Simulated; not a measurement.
# How well the gap of MgAl2C2 (P-3m1) can be computed

Aim: a best estimate of the quasiparticle gap of MgAl2C2 (P-3m1), with each correction and its cost laid out.

Calculated with an electronic-structure code; density functionals, hybrids, G0W0, plane waves, PAW.

## (1) Set-up

Symmetry: P-3m1, No. 164, trigonal system. Conventional cell: a = 3.377 Å, b = 3.377 Å, c = 5.817 Å, α = 90.00°, β = 90.00°, γ = 120.00°. Nearest to Mg lie 6 C at 2.51 Å. Nearest to Al lie 4 C at 2.00 to 2.20 Å. Nearest to C lie 4 Al at 2.00 to 2.20 Å and 3 Mg at 2.51 Å. Farther neighbours are not listed.

Geometry: measured cell, ions relaxed with r2SCAN. The runs that relaxed it are not among those shown. The default PAW set here is soft_2. Its files were made with PBE.

## (2) r2SCAN bands

The cheap functional maps the bands first; the places of the edges decide which points the dearer methods must see.

This step: DFT, r2SCAN, plane waves, PAW.

File input.yaml:

```yaml
crystal:
  lattice:
    - [3.377, 0.0, 0.0]
    - [-1.6885, 2.9245677886, 0.0]
    - [0.0, 0.0, 5.817]
  atoms:
    - { symbol: Mg, position: [0.0, 0.0, 0.0] }
    - { symbol: Al, position: [0.3333333333, 0.6666666667, 0.3506950892] }
    - { symbol: Al, position: [0.6666666667, 0.3333333333, 0.6493049108] }
    - { symbol: C, position: [0.3333333333, 0.6666666667, 0.7289915423] }
    - { symbol: C, position: [0.6666666667, 0.3333333333, 0.2710084577] }
kpoints:
  mp_grid: { grid: [12, 12, 4] }
  band_path:
    path:
      - [[0.0, 0.0, 0.0], [0.5, 0.0, 0.0], [0.33333333, 0.33333333, 0.0], [0.0, 0.0, 0.0], [0.0, 0.0, 0.5], [0.5, 0.0, 0.5], [0.33333333, 0.33333333, 0.5], [0.0, 0.0, 0.5]]
      - [[0.5, 0.0, 0.5], [0.5, 0.0, 0.0]]
      - [[0.33333333, 0.33333333, 0.5], [0.33333333, 0.33333333, 0.0]]
    npoints: 10
hamiltonian:
  xc: r2scan
scf:
  occupations: { method: fermi_dirac, width: 0.02 }
  n_extra_bands: 5
output:
  eigenvalues: true
  write_density: true
  write_potential: true
  elf: true
  volumetric_format: npy
```

Launch:

```bash
dft run input.yaml --threads 2 --pin off --max-ram 92160MiB --backend cuda --events-out ev --progress --plain --runs-dir out --devices 1 --max-vram 13GiB  # rebuilt from the run's record
```

Numbers of over 12 decimals in the logs are rounded to 6 here.

The program printed:

```text
scf.n_extra_bands = 5 over 12 filled bands (N_el = 24.0): the run solves 17 bands
GPUs: using 1 of 1 available (devices: 1).
Engine: dft, x86_64-unknown-linux-gnu
Pseudopotentials: kind: paw
Pseudopotential: Mg, paw, valence charge 10, recommended cutoff 500 eV (meta_gga), Mg.paw
Pseudopotential: Al, paw, valence charge 3, recommended cutoff 500 eV (meta_gga), Al.paw
Pseudopotential: C, paw, valence charge 4, recommended cutoff 500 eV (meta_gga), C.paw
Functional definition: r2SCAN
  parameter k0 = 0.174
  parameter k1 = 0.065
  parameter a1 = 4.9479
  exchange = r2scan_x(k0 = k0, k1 = k1, a1 = a1)
  correlation = r2scan_c
device memory: the entry about to start is reckoned to put 2.0 GiB on a device that reports 62.8 GiB free (of which the cap on the GPU budget leaves the run 13.0 GiB)
GPU FFT provider: cuFFT
GPU libraries: cuBLAS 13.8.2, cuFFT 12.4.0, cuSOLVER 12.3.4
Crystal: 5 atoms, lattice volume = 57.450 Å³
Basis set: ecut = 500 eV, 1485 PW (Γ), exchange–correlation on 100×100×180 points (64 copies of the dense FFT grid, shifted against one another)
Bands: 17, of which v1, the nominal top of the filled ones, is band 12 counted from 1 (11 counted from 0)
Symmetry: 12 space group operations
Space group: P-3m1 (ITA 164), of the structure as read, at distance tolerance 3.9e-5 Å
k-points: 69 of 576
Non-local potential: Mg, projectors of the file, l = 0: 3, l = 1: 2, l = 2: 1
Non-local potential: Al, projectors of the file, l = 0: 2, l = 1: 2, l = 2: 1
Non-local potential: C, projectors of the file, l = 0: 2, l = 1: 2, l = 2: 1
PAW form: soft (Blöchl's): semilocal exchange-correlation on the pseudo side does not see the compensation charge
PAW frozen core: Mg, regenerated for the run's functional (the file was generated under x = pbe(κ = 0.804, μ = 0.219515), c = pbe(β = 0.066725))
PAW frozen core: Al, regenerated for the run's functional (the file was generated under x = pbe(κ = 0.804, μ = 0.219515), c = pbe(β = 0.066725))
PAW frozen core: C, regenerated for the run's functional (the file was generated under x = pbe(κ = 0.804, μ = 0.219515), c = pbe(β = 0.066725))
PAW one-centre angular grid: Mg, 302 points (default); XC on 224 Gauss nodes
PAW one-centre angular grid: Al, 302 points (default); XC on 160 Gauss nodes
PAW one-centre angular grid: C, 302 points (default); XC on 239 of its mesh's 2573 points in the sphere
Initial density: superposition of atomic densities (neutral atoms: chi_scale 0, normalization atom), corrected by the library's trained network
Initial wavefunctions: pseudopotential atomic-orbital guess
GPU buffer pool allocated for 28125 grid points (all kernels)
GPU transforms: local potential and band sums: pruned to the plane-wave sphere, on 25×25×45
Functional: x = r2scan, c = r2scan; τ floored in thin density (d = 2e-4 eV/Å³)
SCF iter   1: F=—  HF=-3511.374227 eV  |F-HF|=—  |Δ(HF+E_count)|=         —  Δρ=6.83e-3  dr2=1.71e-2  dr2_τ=2.75e-1  ethr=1.77e-3  ⟨swp⟩=6.4  Hψ=6848  notcnv=0
preconditioner: auto → none  [insulator: Δε(μ)=2.149 eV  Ē_g=11.057 eV  σ=0.020 eV  W_gap=1.00  n_scr=10 (ndim 8)  ℏωp=19.6 eV  f_vac=0.000  D(μ)=0.00/eV (n_scr^D=0)  ε∞_Penn≈4.1]
SCF iter   2: F=—  HF=-3511.509389 eV  |F-HF|=—  |Δ(HF+E_count)|=   1.35e-1  Δρ=3.84e-3  dr2=5.20e-3  dr2_τ=1.15e-4  ethr=7.14e-5  ⟨swp⟩=3.0  Hψ=3044  notcnv=0  defer=69
SCF iter   3: F=—  HF=-3511.510487 eV  |F-HF|=—  |Δ(HF+E_count)|=   1.10e-3  Δρ=6.81e-4  dr2=2.73e-4  dr2_τ=9.98e-6  ethr=2.17e-5  ⟨swp⟩=2.0  Hψ=1876  notcnv=0  defer=69
SCF iter   4: F=—  HF=-3511.510493 eV  |F-HF|=—  |Δ(HF+E_count)|=   6.60e-6  Δρ=3.61e-4  dr2=1.68e-4  dr2_τ=1.26e-5  ethr=1.14e-6  ⟨swp⟩=2.0  Hψ=1655  notcnv=0  defer=69
SCF iter   5: F=—  HF=-3511.510455 eV  |F-HF|=—  |Δ(HF+E_count)|=   3.83e-5  Δρ=9.22e-5  dr2=6.99e-6  dr2_τ=1.19e-7  ethr=6.98e-7  ⟨swp⟩=2.0  Hψ=1497  notcnv=0  defer=69
SCF iter   6: F=—  HF=-3511.510452 eV  |F-HF|=—  |Δ(HF+E_count)|=   3.31e-6  Δρ=2.32e-5  dr2=1.79e-7  dr2_τ=1.10e-8  ethr=2.91e-8  ⟨swp⟩=2.0  Hψ=1620  notcnv=0  defer=67
SCF iter   7: F=-3511.510452 eV  HF=-3511.510452 eV  |F-HF|=5.31e-9  |Δ(HF+E_count)|=   3.38e-7  Δρ=9.42e-6  dr2=6.36e-8  dr2_τ=2.68e-9  ethr=4.17e-10  ⟨swp⟩=6.3  Hψ=4296  notcnv=0
SCF 1 converged in 7 iterations: F = -3511.510452 eV  dr2 = 6.36e-8
[...]
device memory: the entry about to start is reckoned to put 1.4 GiB on a device that reports 63.3 GiB free (of which the cap on the GPU budget leaves the run 13.0 GiB)
NSCF: frozen V_eff on 93 k-points, pencils in batches of 32, up to order 76
SCF converged after 7 iterations
Free energy (F): -3511.510452 eV
Harris-Foulkes:  -3511.510452 eV  (|F-HF|=5.31e-9)
Internal energy: -3511.510452 eV  (E = F + TS)
E sigma→0 (E₀):  -3511.510452 eV
Fermi energy:    9.608323 eV
--- Per-component energies (eV) ---
  E_band       = -295.863796
  E_kinetic    = 306.728885
  E_local      = -1835.245399  (includes V_loc(G=0)·N_el)
  E_nonlocal   = 166.571327
  E_hartree    = 677.379673
  E_xc         = -199.432496
  E_vxc        = -237.559235  (∫ρ·V_xc dr)
  E_paw        = -1444.034819  (= ΣΔE_a)
  E_vpaw       = -63.162831  (= ΣTr[D̂ρ^β])
  E_aug_tail   = 0.000005  (compensation charges beyond the density's cutoff)
  E_vtau       = 12.046620  (kinetic-family band-sum trace: ∫τ·v_τ [+ j·A + Jᵃ·Aᵃ] dr)
  E_ewald      = -1183.281656
  E_core_change = -0.195972  (= ΣΔE_core)
  E_smearing   = -0.000000  (= −TS)
  E_closure    = 0.000000  (closes the sum)
  Σ components = -3511.510452   (vs F -3511.510452, Δ=0.00e0)
--- Band table (eV; the first three rows and the last of 69) ---
  k-point 0: bands = [... 8 lower, 7.3694, 8.2492, 8.2926, 8.2926, 12.2749, 13.6480, 15.7768, 15.7768, ... 1 higher]
  k-point 1: bands = [... 8 lower, 7.4439, 7.4439, 8.1991, 8.1991, 13.0128, 14.0699, 15.6947, 15.6947, ... 1 higher]
  k-point 2: bands = [... 8 lower, 7.5429, 7.5429, 8.0811, 8.0811, 13.4731, 14.5015, 15.6742, 15.6742, ... 1 higher]
  k-point 68: bands = [... 8 lower, 3.1656, 4.3372, 7.3320, 7.3320, 12.4473, 12.4473, 13.2918, 15.4632, ... 1 higher]
```

Wall time 4.6 s (1 × NVIDIA H100 80GB HBM3 (shared by 6 runs) with 2 threads of AMD EPYC 7R13 (Zen 3), shared host); peak memory 0.97 GiB.

In the SCF lines HF is the Harris–Foulkes energy and dr2 the Hartree energy of the density residual, in eV; the loop may stop once dr2 is under the threshold and the program's other checks hold. Hψ counts applications of the Hamiltonian.

Numbers from this step:

* filled bands: 12
* gap: 2.153 eV
* valence top at: k = (0.083, 0.083, 0.000)
* conduction bottom at: k = (0.500, 0.000, 0.350)
* least direct gap: 3.465 eV

The gap is indirect, with the least direct gap 1.31 eV higher.

Electronic bands along the path, in eV, zero at the top of the highest nominally filled band:

```
    point  band 9  band 10  band 11  band 12  band 13  band 14  band 15  band 16
        Γ   -1.13    -0.25    -0.20    -0.20     3.78     5.15     7.28     7.28
  halfway   -2.84    -2.04    -0.63    -0.28     4.02     4.99     6.15     7.43
        M   -3.77    -2.66    -2.12    -1.07     2.46     4.88     5.33     7.16
  halfway   -3.96    -3.48    -2.24    -2.11     3.45     4.94     6.12     7.09
        K   -4.89    -3.43    -2.67    -2.67     2.93     6.44     6.44     7.44
  halfway   -3.74    -2.27    -1.35    -0.40     5.13     5.30     5.66     6.17
        Γ   -1.13    -0.25    -0.20    -0.20     3.78     5.15     7.28     7.28
  halfway   -1.05    -1.05    -0.30    -0.30     4.52     5.57     7.20     7.20
        A   -0.95    -0.95    -0.41    -0.41     4.98     6.01     7.18     7.18
  halfway   -2.87    -1.83    -1.76    -0.95     4.19     5.00     5.75     7.26
        L   -2.44    -1.99    -1.59    -1.44     2.25     4.08     4.66     5.32
  halfway   -3.96    -2.90    -1.60    -1.10     2.97     4.17     5.97     6.24
        H   -5.33    -4.16    -1.16    -1.16     3.95     3.95     4.80     6.97
  halfway   -3.14    -2.22    -1.85    -1.41     4.65     4.67     6.95     7.04
        A   -0.95    -0.95    -0.41    -0.41     4.98     6.01     7.18     7.18
jump to L   -2.44    -1.99    -1.59    -1.44     2.25     4.08     4.66     5.32
  halfway   -3.06    -2.56    -1.59    -1.24     2.23     4.25     5.60     6.22
        M   -3.77    -2.66    -2.12    -1.07     2.46     4.88     5.33     7.16
jump to H   -5.33    -4.16    -1.16    -1.16     3.95     3.95     4.80     6.97
  halfway   -5.31    -3.77    -1.91    -1.91     3.69     5.04     5.04     7.39
        K   -4.89    -3.43    -2.67    -2.67     2.93     6.44     6.44     7.44
```

ELF in the ac plane at fractional y = 0.333, with atoms of Al and C within 0.2 Å of it. It is the smooth field of the valence electrons, not physical close to the nuclei.

Ten even steps from '0' (0.00) to '9' (0.83):
```
00000001111111111
11111122111111112
43333443321111233
66666665432122345
78888776542223457
88888887642112467
88888888631001478
98888888620000378
88888887400000168
88888887300000047
77777775200000036
66666664100000025
55555543200000124
34444433333333333
33333334567777654
32222345688988765
53112357889999876
64212478899999988
75213689998889998
86323799986457999
86324799983115899
86434799972004899
86434799984126999
86434789997668999
75324689999889999
63212478999999998
42101257888888876
10000024677777653
00000012344554431
00000001122222211
```
Columns run along a (3.4 Å), rows up along c (5.8 Å). Atoms in or near the plane, at fractional coordinates: Al at (0.67, 0.65), C at (0.67, 0.27).

Valence density in the ac plane at fractional y = 0.333, with atoms of Al and C within 0.2 Å of it. It is the smooth field of the valence electrons, not physical close to the nuclei.

Ten even steps from '0' (0.1 e/Å³) to '9' (1.7 e/Å³):
```
00000000000000000
00000000000000000
00000000000000000
00010000000000000
11111110000000000
11111111000000011
11222111100000011
12222211100000011
12222211100000011
11111111000000011
11111111000000001
11111110000000001
00000000000000000
00000000000000000
00000000111111110
00000001112221110
00000001122332211
10000011234443321
10000112356765432
11000113468988642
11000123589999743
11000123589999753
11000123579998642
10000112457887532
10000011235554321
00000001122332211
00000000111111100
00000000000000000
00000000000000000
00000000000000000
```
Columns run along a (3.4 Å), rows up along c (5.8 Å). Atoms in or near the plane, at fractional coordinates: Al at (0.67, 0.65), C at (0.67, 0.27).

## (3) LDA

Another semilocal functional, at almost no cost, to see the spread among them.

This step: DFT, LDA, plane waves, PAW.

input.yaml, the sections that differ from step 2:

```yaml
kpoints:
  mp_grid: { grid: [12, 12, 4] }
  band_path:
    path:
      - [0.0, 0.0, 0.0]
      - [0.5, 0.0, 0.0]
      - [0.33333333, 0.33333333, 0.0]
      - [0.0, 0.0, 0.5]
      - [0.5, 0.0, 0.5]
      - [0.33333333, 0.33333333, 0.5]
      - [0.0833333333, 0.0833333333, 0.0]
      - [0.5, 0.0, 0.35]
      - [0.0, 0.4166666667, 0.25]
    npoints: 1
hamiltonian:
  xc: lda
scf:
  occupations: { method: fixed }
  n_extra_bands: 5
# crystal, output: as in step 2
```

The program printed:

```text
[...]
GPUs: using 1 of 1 available (devices: 1).
[...]
GPU FFT provider: cuFFT
GPU libraries: cuBLAS 13.8.2, cuFFT 12.4.0, cuSOLVER 12.3.4
Crystal: 5 atoms, lattice volume = 57.450 Å³
Basis set: ecut = 420 eV, 1135 PW (Γ)
Bands: 17, of which v1, the nominal top of the filled ones, is band 12 counted from 1 (11 counted from 0)
Symmetry: 12 space group operations
[...]
k-points: 69 of 576
[...]
--- Band table (eV; the first three rows and the last of 69) ---
  k-point 0: bands = [... 8 lower, 7.2775, 8.0738, 8.1544, 8.1544, 11.6608, 12.9104, 14.9554, 14.9554, ... 1 higher]
  k-point 1: bands = [... 8 lower, 7.3476, 7.3476, 8.0671, 8.0671, 12.3407, 13.3130, 14.7959, 14.8978, ... 1 higher]
  k-point 2: bands = [... 8 lower, 7.4406, 7.4406, 7.9571, 7.9571, 12.7986, 13.6708, 14.7697, 14.9013, ... 1 higher]
  k-point 68: bands = [... 8 lower, 3.1482, 4.2583, 7.2396, 7.2396, 11.7985, 11.7985, 12.6124, 14.3251, ... 1 higher]
[key lines of the parts left out:]
SCF converged after 7 iterations
Free energy (F): -3413.883844 eV
Fermi energy:    8.328832 eV
```

Wall time 9.8 s (1 × NVIDIA H100 80GB HBM3 (shared by 6 runs) with 2 threads); peak memory 0.84 GiB.

Numbers from this step:

* gap: 1.759 eV
* valence top at: k = (0.083, 0.083, 0.000)
* conduction bottom at: k = (0.500, 0.000, 0.350)
* least direct gap: 2.987 eV

The gap stands −0.39 eV against r2SCAN.

## (4) HSE06

The screened hybrid is the usual rung above semilocal functionals: a quarter of exact exchange, cut off beyond a few ångström.

This step: DFT, HSE06, plane waves, PAW.

input.yaml: that of step 3 with these lines changed.

```diff
@@ -12,3 +12,3 @@
 kpoints:
-  mp_grid: { grid: [12, 12, 4] }
+  mp_grid: { grid: [6, 6, 4] }
   band_path:
@@ -26,3 +26,3 @@
 hamiltonian:
-  xc: lda
+  xc: hse06
 scf:
@@ -32,5 +32 @@
   eigenvalues: true
-  write_density: true
-  write_potential: true
-  elf: true
-  volumetric_format: npy
```

The program printed:

```text
[...]
GPUs: using 1 of 1 available (devices: 1).
[...]
davidson cushion auto → on  (no smearing: the cushion is to keep the highest requested band from converging to the state above it; pin scf.eigensolver.cushion to override)
[...]
GPU FFT provider: cuFFT
GPU libraries: cuBLAS 13.8.2, cuFFT 12.4.0, cuSOLVER 12.3.4
Crystal: 5 atoms, lattice volume = 57.450 Å³
Basis set: ecut = 420 eV, 1135 PW (Γ)
[...]
Fermi energy:    8.060407 eV
[...]
--- Band table (eV; the first three rows and the last of 24) ---
  k-point 0: bands = [... 8 lower, 6.8531, 7.8242, 7.8242, 7.8349, 12.3331, 13.7148, 15.8723, 15.8723, ... 1 higher]
  k-point 1: bands = [... 8 lower, 6.9322, 6.9322, 7.7249, 7.7249, 13.0774, 14.1698, 15.6739, 15.7951, ... 1 higher]
  k-point 2: bands = [... 8 lower, 7.0378, 7.0378, 7.5993, 7.5993, 13.5579, 14.5546, 15.7825, 15.7825, ... 1 higher]
  k-point 23: bands = [... 8 lower, 2.3699, 3.6060, 6.8714, 6.8714, 12.4727, 12.4727, 13.3363, 15.3926, ... 1 higher]
[key lines of the parts left out:]
Free energy (F): -3502.337687 eV
```

Wall time 22 s (1 × NVIDIA H100 80GB HBM3 (shared by 6 runs) with 2 threads); peak memory 1.4 GiB; 25 s of CPU time.

Numbers from this step:

```yaml
gap: 2.524 eV
valence_top_at: k = (0.083, 0.083, 0.000)
conduction_bottom_at: k = (0.500, 0.000, 0.350)
least_direct_gap: 3.914 eV
```

The gap stands +0.37 eV against r2SCAN.

## (5) PBE0

PBE0 keeps its quarter of exact exchange at all distances, which suits crystals with ε∞ near 4 best.

This step: DFT, PBE0, plane waves, PAW.

input.yaml: that of step 4 with these lines changed.

```diff
@@ -26,3 +26,3 @@
 hamiltonian:
-  xc: hse06
+  xc: pbe0
 scf:
```

The program printed:

```text
[...]
GPUs: using 1 of 1 available (devices: 1).
[...]
GPU FFT provider: cuFFT
GPU libraries: cuBLAS 13.8.2, cuFFT 12.4.0, cuSOLVER 12.3.4
Crystal: 5 atoms, lattice volume = 57.450 Å³
Basis set: ecut = 420 eV, 1135 PW (Γ)
Bands: 17, of which v1, the nominal top of the filled ones, is band 12 counted from 1 (11 counted from 0)
Symmetry: 12 space group operations
[...]
k-points: 24 of 144
[...]
Fermi energy:    7.703809 eV
[...]
--- Band table (eV; the first three rows and the last of 24) ---
  k-point 0: bands = [... 8 lower, 6.4740, 7.4538, 7.4538, 7.4746, 12.6667, 14.0707, 16.2429, 16.2429, ... 1 higher]
  k-point 1: bands = [... 8 lower, 6.5534, 6.5534, 7.3534, 7.3534, 13.4237, 14.5329, 16.0385, 16.1645, ... 1 higher]
  k-point 2: bands = [... 8 lower, 6.6593, 6.6593, 7.2270, 7.2270, 13.9090, 14.9172, 16.1513, 16.1513, ... 1 higher]
  k-point 23: bands = [... 8 lower, 1.9403, 3.1872, 6.5064, 6.5064, 12.8139, 12.8139, 13.7017, 15.7745, ... 1 higher]
[key lines of the parts left out:]
Free energy (F): -3502.925887 eV
```

Run time: 26 s. Hardware: 1 × NVIDIA H100 80GB HBM3 (shared by 6 runs) with 2 threads; peak memory 1.4 GiB.

This step gave:

- gap: 3.203 eV
- valence top at: k = (0.083, 0.083, 0.000)
- conduction bottom at: k = (0.500, 0.000, 0.350)
- least direct gap: 4.610 eV

The gap stands +1.05 eV against r2SCAN.

(Part 1 of 3 ends here.)

[Paths, hosts, dates, memory and timing lines, banners, echoed tables and standing remarks are left out of the program output.]

[Logs are printed without paths, hosts, clocks, repeated set-up lines and the standing remarks that a program may print on its own settings, such as how far it seeks lower states.]

[Runs of the session that timed out or met a known fault of the program may be left out.]

[Cells called generated may have been cut or substituted from an entry of the Crystallography Open Database or the Materials Project.]

[Hosts, paths, dates, database ids (printed as entryN), source tags and the programs' standing remarks are cut or masked in the printed files.]
